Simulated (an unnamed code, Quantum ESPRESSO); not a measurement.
# NaCl (Pm-3m): third-order response, part 2 of 3

Wanted: vibrational spectra of NaCl (Pm-3m) from linear and non-linear response.

Quantum ESPRESSO 8.0 development, patched; DFT LDA, scalar-relativistic, plane waves, PseudoDojo norm-conserving pseudopotentials.

So far. Step 2 (A probe with smearing): A gap of 3.6 eV opens on this mesh, so the crystal is taken as an insulator; the start stands at -3.0 GPa. Step 4 (Ground state): The cell stands at -0.009 GPa, close enough for phonons. The relaxed cell has a = 3.370 Å (conventional setting).

### 5. Zone-centre response

At q = 0 one unit cell holds all displacements; symmetry groups them into irreducible representations that are solved one by one. The response to a field gives ε∞ and the Born charges, which polar modes need. Third-order response adds the Raman tensors.

File ph.in:

```
phonons
&inputph
   prefix = 'x'
   outdir = './tmp'
   fildyn = 'g.dyn'
   tr2_ph = 1.0d-18
   epsil = .true.
   lraman = .true.
   elop = .true.
/
0.000000000000 0.000000000000 0.000000000000
```

Started as:

```
> OMP_NUM_THREADS=1 mpirun -n 2 ph.x -nk 2 -in ph.in > ph.out
```

The log of the run:

```text
[banners, grids, parts of the stress and lines that vanish by symmetry left out]
[banner, memory and clock lines left out]
Program PHONON v.8.0dev

     Dynamical matrices for q-points given in input
     (   1q-points):
       N         xq(1)         xq(2)         xq(3)
       1   0.000000000   0.000000000   0.000000000

     ./tmp/x.save/

     IMPORTANT: XC functional enforced from input :
     Exchange-correlation= PW
                           (   1   4   0   0   0   0   0)
     Any further DFT definition will be discarded
     Please, verify this is what you really want

     G-vector sticks info

     Reading collected, re-writing distributed wavefunctions in ./tmp/

     Number and degeneracy of irreps per q-point
       N         xq(1)         xq(2)         xq(3)   N irreps
       1   0.000000000   0.000000000   0.000000000       2
        3   3

     Calculation of q =    0.0000000   0.0000000   0.0000000

     phonons

     bravais-lattice index     =            1
     lattice parameter (alat)  =       6.3675  a.u.
     unit-cell volume          =     258.1646 (a.u.)^3
     number of atoms/cell      =            2
     number of atomic types    =            2
     kinetic-energy cut-off    =      88.0000  Ry
     charge density cut-off    =     352.0000  Ry
     convergence threshold     =      1.0E-18
     beta                      =       0.7000
     number of iterations used =            4
     Exchange-correlation= PW
                           (   1   4   0   0   0   0   0)

     celldm(1)=    6.36745  celldm(2)=    0.00000  celldm(3)=    0.00000
     celldm(4)=    0.00000  celldm(5)=    0.00000  celldm(6)=    0.00000

     crystal axes: (cart. coord. in units of alat)
               a(1) = (  1.0000  0.0000  0.0000 )
               a(2) = (  0.0000  1.0000  0.0000 )
               a(3) = (  0.0000  0.0000  1.0000 )

     reciprocal axes: (cart. coord. in units 2 pi/alat)
               b(1) = (  1.0000  0.0000  0.0000 )
               b(2) = (  0.0000  1.0000  0.0000 )
               b(3) = (  0.0000  0.0000  1.0000 )

     Atoms inside the unit cell:

     Cartesian axes

     site n.  atom      mass           positions (alat units)
        1  Na     22.9898   tau(    1) = (    0.00000    0.00000    0.00000  )
        2  Cl     35.4500   tau(    2) = (    0.50000    0.50000    0.50000  )

     Computing dynamical matrix for
                    q = (   0.0000000   0.0000000   0.0000000 )

     49 Sym.Ops. (with q -> -q+G )

     G cutoff =  361.5048  (  28671 G-vectors)     FFT grid: ( 40, 40, 40)
     number of k points=    35
                       cart. coord. in units 2pi/alat
        k(    1) = (   0.0000000   0.0000000   0.0000000), wk =   0.0039062
        k(    2) = (   0.0000000   0.0000000   0.1250000), wk =   0.0234375
        k(    3) = (   0.0000000   0.0000000   0.2500000), wk =   0.0234375
        [... further k-points left out ...]

     PseudoPot. # 1 for Na read from file:
     ./pseudo/Na.upf
     Pseudo is Norm-conserving, Zval =  9.0

     PseudoPot. # 2 for Cl read from file:
     ./pseudo/Cl.upf
     Pseudo is Norm-conserving + core correction, Zval =  7.0

     Mode symmetry, O_h (m-3m)  point group:

     Electric field:
     Dielectric constant
     Born effective charges as d Force / d E
     Raman tensor
     Electro-optic tensor

     Atomic displacements:
     There are    2 irreducible representations

     Representation     1      3 modes -  To be done

     Representation     2      3 modes -  To be done

     Alpha used in Ewald sum =   2.8000

     Electric Fields Calculation

     The passes end when |ddv_scf|^2 is under  8.7E-20 (on this mesh; tr2_ph alone asks  1.0E-18)

      iter #   1   av.it.:   6.2
      thresh= 1.000E-02 alpha_mix =  0.700 |ddv_scf|^2 =  1.780E-07

      [... iterations left out ...]
      iter #   8   av.it.:  11.8
      thresh= 3.998E-11 alpha_mix =  0.700 |ddv_scf|^2 =  1.151E-20

     End of electric fields calculation

          Dielectric constant in cartesian axis

          (       2.900691805       0.000000000       0.000000000 )
          (       0.000000000       2.900691805       0.000000000 )
          (       0.000000000       0.000000000       2.900691805 )

          Effective charges (d Force / dE) in cartesian axis without acoustic sum rule applied (asr)

           atom    1  Na    Mean Z*:        1.16936
      Ex  (        1.16936        0.00000        0.00000 )
      Ey  (        0.00000        1.16936        0.00000 )
      Ez  (        0.00000        0.00000        1.16936 )
           atom    2  Cl    Mean Z*:       -1.17068
      Ex  (       -1.17068        0.00000        0.00000 )
      Ey  (        0.00000       -1.17068        0.00000 )
      Ez  (        0.00000        0.00000       -1.17068 )

          Effective charges Sum: Mean:       -0.00132
             -0.00132        0.00000        0.00000
              0.00000       -0.00132        0.00000
              0.00000        0.00000       -0.00132

          Effective charges (d Force / dE) in cartesian axis with asr applied:
           atom    1  Na    Mean Z*:        1.17002
      E*x (        1.17002        0.00000        0.00000 )
      E*y (        0.00000        1.17002        0.00000 )
      E*z (        0.00000        0.00000        1.17002 )
           atom    2  Cl    Mean Z*:       -1.17002
      E*x (       -1.17002        0.00000        0.00000 )
      E*y (        0.00000       -1.17002        0.00000 )
      E*z (        0.00000        0.00000       -1.17002 )

     Calling punch_plot_e
     Writing on file  drho

     Computing Pc [DH,Drho] |psi>

     Derivative coefficient:  0.001000    Threshold: 1.00E-12
     Message from routine dhdrhopsi:
     some bands at k + dk did not converge to eth_ns: the Raman tensors may be inaccurate, compare with a run at another eth_ns or dek
     Non-scf  u_k: avg # of iterations = 15.8
     Non-scf Du_k: avg # of iterations = 27.2

          Dielectric constant from finite-differences

          (       2.900677734       0.000000000       0.000000000 )
          (       0.000000000       2.900677734       0.000000000 )
          (       0.000000000       0.000000000       2.900677734 )

              Electro-optic tensor is defined as
            the derivative of the dielectric tensor
              with respect to one electric field
                 units are Rydberg a.u.

            to obtain the static chi^2 multiply by 1/2

            to convert to pm/Volt multiply per 2.7502

          Electro-optic tensor in cartesian axis:

          (       0.000000000       0.000000000       0.000000000 )
          (       0.000000000       0.000000000      -0.000000000 )
          (       0.000000000       0.000000000       0.000000000 )

          (       0.000000000       0.000000000       0.000000000 )
          (       0.000000000       0.000000000       0.000000000 )
          (       0.000000000       0.000000000       0.000000000 )

          (       0.000000000       0.000000000       0.000000000 )
          (       0.000000000       0.000000000       0.000000000 )
          (       0.000000000       0.000000000       0.000000000 )

          Electro-optic tensor: contribution #   1

          (       0.000000000       0.000000000       0.000000000 )
          (       0.000000000       0.000000000      -0.000000000 )
          (       0.000000000      -0.000000000       0.000000000 )

          (       0.000000000       0.000000000       0.000000000 )
          (       0.000000000       0.000000000       0.000000000 )
          (       0.000000000       0.000000000       0.000000000 )

          (       0.000000000       0.000000000       0.000000000 )
          (       0.000000000       0.000000000       0.000000000 )
          (       0.000000000       0.000000000       0.000000000 )

          Electro-optic tensor: contribution #   2

          (       0.000000000       0.000000000       0.000000000 )
          (       0.000000000       0.000000000       0.000000000 )
          (       0.000000000      -0.000000000       0.000000000 )

          (       0.000000000       0.000000000       0.000000000 )
          (       0.000000000       0.000000000       0.000000000 )
          (       0.000000000       0.000000000       0.000000000 )

          (       0.000000000       0.000000000       0.000000000 )
          (       0.000000000       0.000000000       0.000000000 )
          (       0.000000000       0.000000000       0.000000000 )

     Computing Second order response

      iter #   1   av.it.:   7.0
      thresh= 1.000E-02 alpha_mix =  0.700 |ddv_scf|^2 =  3.067E-07

      [... iterations left out ...]
      iter #   9   av.it.:  11.3
      thresh= 9.027E-11 alpha_mix =  0.700 |ddv_scf|^2 =  1.068E-20

          Raman tensor (au^-1) in cartesian axis

           atom      1
          (       0.000000000       0.000000000       0.000000000 )
          (       0.000000000       0.000000000       0.000000000 )
          (       0.000000000       0.000000000       0.000000000 )

          (       0.000000000       0.000000000       0.000000000 )
          (       0.000000000       0.000000000       0.000000000 )
          (       0.000000000       0.000000000       0.000000000 )

          (       0.000000000       0.000000000       0.000000000 )
          (       0.000000000       0.000000000       0.000000000 )
          (       0.000000000       0.000000000       0.000000000 )

           atom      2
          (       0.000000000       0.000000000       0.000000000 )
          (       0.000000000       0.000000000      -0.000000000 )
          (       0.000000000      -0.000000000       0.000000000 )

          (       0.000000000       0.000000000       0.000000000 )
          (       0.000000000       0.000000000       0.000000000 )
          (       0.000000000       0.000000000       0.000000000 )

          (       0.000000000      -0.000000000       0.000000000 )
          (      -0.000000000       0.000000000       0.000000000 )
          (       0.000000000       0.000000000       0.000000000 )

     Raman tensor (A^2)

     atom #    1    pol.  1
      0.000000000000E+00      0.000000000000E+00      0.000000000000E+00
      0.000000000000E+00      0.000000000000E+00      0.634494990198E-22
      0.000000000000E+00      0.634494990198E-22      0.000000000000E+00
     atom #    1    pol.  2
      0.000000000000E+00      0.000000000000E+00      0.317247495099E-22
      0.000000000000E+00      0.000000000000E+00      0.000000000000E+00
[...]
atom #    1    pol.  3
[...]
atom #    2    pol.  1
[...]
atom #    2    pol.  2
[...]
atom #    2    pol.  3
[...]
0.000000000000E+00      0.000000000000E+00      0.000000000000E+00

     Representation #   1 modes #   1   2   3

     Self-consistent Calculation

     The passes end when |ddv_scf|^2 is under  8.7E-20 (on this mesh; tr2_ph alone asks  1.0E-18)

      iter #   1   av.it.:   5.9
      thresh= 1.000E-02 alpha_mix =  0.700 |ddv_scf|^2 =  3.680E-07

      [... iterations left out ...]
      iter #   8   av.it.:  12.1
      thresh= 9.606E-11 alpha_mix =  0.700 |ddv_scf|^2 =  7.836E-21

     End of self-consistent calculation

     Convergence has been achieved

     Representation #   2 modes #   4   5   6

     Self-consistent Calculation

     The passes end when |ddv_scf|^2 is under  8.7E-20 (on this mesh; tr2_ph alone asks  1.0E-18)

      iter #   1   av.it.:   7.3
      thresh= 1.000E-02 alpha_mix =  0.700 |ddv_scf|^2 =  1.654E-06

      [... iterations left out ...]
      iter #   8   av.it.:  11.9
      thresh= 2.478E-10 alpha_mix =  0.700 |ddv_scf|^2 =  6.414E-21

     End of self-consistent calculation

     Convergence has been achieved

     Number of q in the star =    1
     List of q in the star:
          1   0.000000000   0.000000000   0.000000000

          Dielectric constant in cartesian axis

          (       2.900691805       0.000000000       0.000000000 )
          (       0.000000000       2.900691805       0.000000000 )
          (       0.000000000       0.000000000       2.900691805 )

          Effective charges (d Force / dE) in cartesian axis without acoustic sum rule applied (asr)

           atom    1  Na    Mean Z*:        1.16936
      Ex  (        1.16936        0.00000        0.00000 )
      Ey  (        0.00000        1.16936        0.00000 )
      Ez  (        0.00000        0.00000        1.16936 )
           atom    2  Cl    Mean Z*:       -1.17068
      Ex  (       -1.17068        0.00000        0.00000 )
      Ey  (        0.00000       -1.17068        0.00000 )
      Ez  (        0.00000        0.00000       -1.17068 )

          Effective charges Sum: Mean:       -0.00132
             -0.00132        0.00000        0.00000
              0.00000       -0.00132        0.00000
              0.00000        0.00000       -0.00132

          Effective charges (d Force / dE) in cartesian axis with asr applied:
           atom    1  Na    Mean Z*:        1.17002
      E*x (        1.17002        0.00000        0.00000 )
      E*y (        0.00000        1.17002        0.00000 )
      E*z (        0.00000        0.00000        1.17002 )
           atom    2  Cl    Mean Z*:       -1.17002
      E*x (       -1.17002        0.00000        0.00000 )
      E*y (        0.00000       -1.17002        0.00000 )
      E*z (        0.00000        0.00000       -1.17002 )

     Diagonalizing the dynamical matrix

     q = (    0.000000000   0.000000000   0.000000000 )

 **************************************************************************
     freq (    1) =       0.360322 [THz] =      12.019051 [cm-1]
     freq (    2) =       0.360322 [THz] =      12.019051 [cm-1]
     freq (    3) =       0.360322 [THz] =      12.019051 [cm-1]
     freq (    4) =       3.425160 [THz] =     114.251037 [cm-1]
     freq (    5) =       3.425160 [THz] =     114.251037 [cm-1]
     freq (    6) =       3.425160 [THz] =     114.251037 [cm-1]
 **************************************************************************

     Mode symmetry, O_h (m-3m)  point group:

     freq (   1-   3) =         12.0  [cm-1]   --> T_1u G_15  G_4- I
     freq (   4-   6) =        114.3  [cm-1]   --> T_1u G_15  G_4- I
```

Read from the output:

| Property | Result |
| --- | --- |
| miss of the charge sum rule | 0.001320 e |
| largest acoustic frequency at the zone centre before the sum rule | 12.02 cm⁻¹ |
| highest optical zone-centre mode (no LO-TO term) | 114.2 cm⁻¹ |
| lowest optical zone-centre mode | 114.2 cm⁻¹ |
| mean high-frequency dielectric constant | 2.901 |
| largest Born charge in size (third of the trace) | 1.171 e |

Born charge (rows field, columns displacement), before the sum rule (e), principal values of the symmetric part by kind of site:

| atom | atoms with these values | low | middle | high | mean |
| --- | --- | --- | --- | --- | --- |
| Na1 | 1 | 1.17 | 1.17 | 1.17 | 1.17 |
| Cl2 | 1 | -1.17 | -1.17 | -1.17 | -1.17 |

In full for Cl2:

```
-1.17  0.00  0.00
 0.00 -1.17  0.00
 0.00  0.00 -1.17
```

High-frequency dielectric tensor:

```
2.90 0.00 0.00
0.00 2.90 0.00
0.00 0.00 2.90
```

The acoustic modes at Γ come out as far as 12.0 cm⁻¹ from zero, where they should vanish, a sizeable error of basis and grid; the Born charges miss their sum rule by 0.0013 e, which is good.

### 6. Modes with the sum rule

A rigid shift of the crystal must cost nothing, but grids and finite bases break this; the acoustic sum rule is imposed before the matrix is diagonalised again. With Born charges the intensities follow, and the static dielectric tensor.

File dynmat.in:

```
&input
   fildyn = 'g.dyn'
   asr = 'simple'
   fileig = 'dynmat.eig'
   lperm = .true.
/
```

Started as:

```
> dynmat.x -in dynmat.in > dynmat.out
```

The log of the run:

```text
[banner, memory and clock lines left out]
Program DYNMAT v.8.0dev

     Reading Dynamical Matrix from file g.dyn
     ...Force constants read
     ...epsilon and Z* read
     ...Raman cross sections read
     A direction for q was not specified:TO-LO splitting will be absent

     Polarizability (A^3 units)
     multiply by 0.612158 for Clausius-Mossotti correction (not under assume_isolated = 'mt')
         5.786313    0.000000    0.000000
         0.000000    5.786313    0.000000
         0.000000    0.000000    5.786313

     IR activities are in (D/A)^2/amu units

# mode   [cm-1]    [THz]      IR
    1     -0.00   -0.0000    0.0000
    2     -0.00   -0.0000    0.0000
    3      0.00    0.0000    0.0000
    4    113.24    3.3950    2.2647
    5    113.24    3.3950    2.2647
    6    113.24    3.3950    2.2647

Electronic dielectric permittivity tensor (relative, adimensional)
         2.900692    0.000000    0.000000
         0.000000    2.900692    0.000000
         0.000000    0.000000    2.900692

 ... with zone-center polar mode contributions
        12.745915    0.000000    0.000000
         0.000000   12.745915    0.000000
         0.000000    0.000000   12.745915
```

Read from the output:

```yaml
highest_optical_zone_centre_mode_no_lo_to_term: 113.2 cm⁻¹
lowest_optical_zone_centre_mode: 113.2 cm⁻¹
mean_static_dielectric_constant: 12.75
```

Unit eigenvectors of the mass-weighted matrix after the sum rule; no LO-TO term. The modes at Γ (shares of kinetic energy by element, %):

| mode | frequency (cm⁻¹) | symmetry | Na % | Cl % |
| --- | --- | --- | --- | --- |
| 1 | 0.0 | acoustic | 39 | 61 |
| 2 | 0.0 | acoustic | 39 | 61 |
| 3 | 0.0 | acoustic | 39 | 61 |
| 4 | 113.2 | T1u | 61 | 39 |
| 5 | 113.2 | T1u | 61 | 39 |
| 6 | 113.2 | T1u | 61 | 39 |

Displacements in mode 5 (113.2 cm⁻¹), the largest set to 1:
```
Na1  0.00  0.00  1.00
Cl2  0.00  0.00 -0.65
```

Degenerate modes summed, no LO-TO term. Lines of the infrared spectrum (strongest = 100):

| position (cm⁻¹) | lines merged | label | IR intensity, relative |
| --- | --- | --- | --- |
| 113 | 3 | T1u | 100 |

Static dielectric tensor (ions relaxed, fixed cell):

```
12.75  0.00  0.00
 0.00 12.75  0.00
 0.00  0.00 12.75
```

The rule also moves an optical mode by 1.0 cm⁻¹.

### 7. Sum rules set otherwise (asr no)

Without the rule the raw error of the acoustic modes shows.

File dynmat.in:

```
&input
   fildyn = 'g.dyn'
   asr = 'no'
   fileig = 'dynmat.eig'
   lperm = .true.
/
```

Started as:

```
> dynmat.x -in dynmat.in > dynmat.out
```

The log of the run:

```text
[banner, memory and clock lines left out]
Program DYNMAT v.8.0dev

     Reading Dynamical Matrix from file g.dyn
     ...Force constants read
     ...epsilon and Z* read
     ...Raman cross sections read
     A direction for q was not specified:TO-LO splitting will be absent

     Polarizability (A^3 units)
     multiply by 0.612158 for Clausius-Mossotti correction (not under assume_isolated = 'mt')
         5.786313    0.000000    0.000000
         0.000000    5.786313    0.000000
         0.000000    0.000000    5.786313

     IR activities are in (D/A)^2/amu units

# mode   [cm-1]    [THz]      IR
    1     12.02    0.3603    0.0005
    2     12.02    0.3603    0.0005
    3     12.02    0.3603    0.0005
    4    114.25    3.4252    2.2637
    5    114.25    3.4252    2.2637
    6    114.25    3.4252    2.2637

Electronic dielectric permittivity tensor (relative, adimensional)
         2.900692    0.000000    0.000000
         0.000000    2.900692    0.000000
         0.000000    0.000000    2.900692

 ... with zone-center polar mode contributions
        12.755863    0.000000   -0.000000
         0.000000   12.755863   -0.000000
        -0.000000   -0.000000   12.755863
```

Numbers from this step:

```
highest optical zone-centre mode (no LO-TO term) : 114.2 cm⁻¹
lowest optical zone-centre mode                  : 114.2 cm⁻¹
mean static dielectric constant                  : 12.76
```

Zone-centre frequencies as printed; negative means imaginary. Modes:

| mode | frequency (cm⁻¹) |
| --- | --- |
| 1 | 12.02 |
| 2 | 12.02 |
| 3 | 12.02 |
| 4 | 114.2 |
| 5 | 114.2 |
| 6 | 114.2 |

Against the first rule no mode moves by more than 12.1 cm⁻¹.

[end of part 2 of 3]

[Host names and launcher messages were left out of these logs when they were recorded.]

[Logs are printed without paths, hosts, clocks, repeated set-up lines and the standing remarks that a program may print on its own settings, such as how far it seeks lower states.]

[Hosts, paths, dates, database ids (printed as entryN), source tags and the programs' standing remarks are cut or masked in the printed files.]
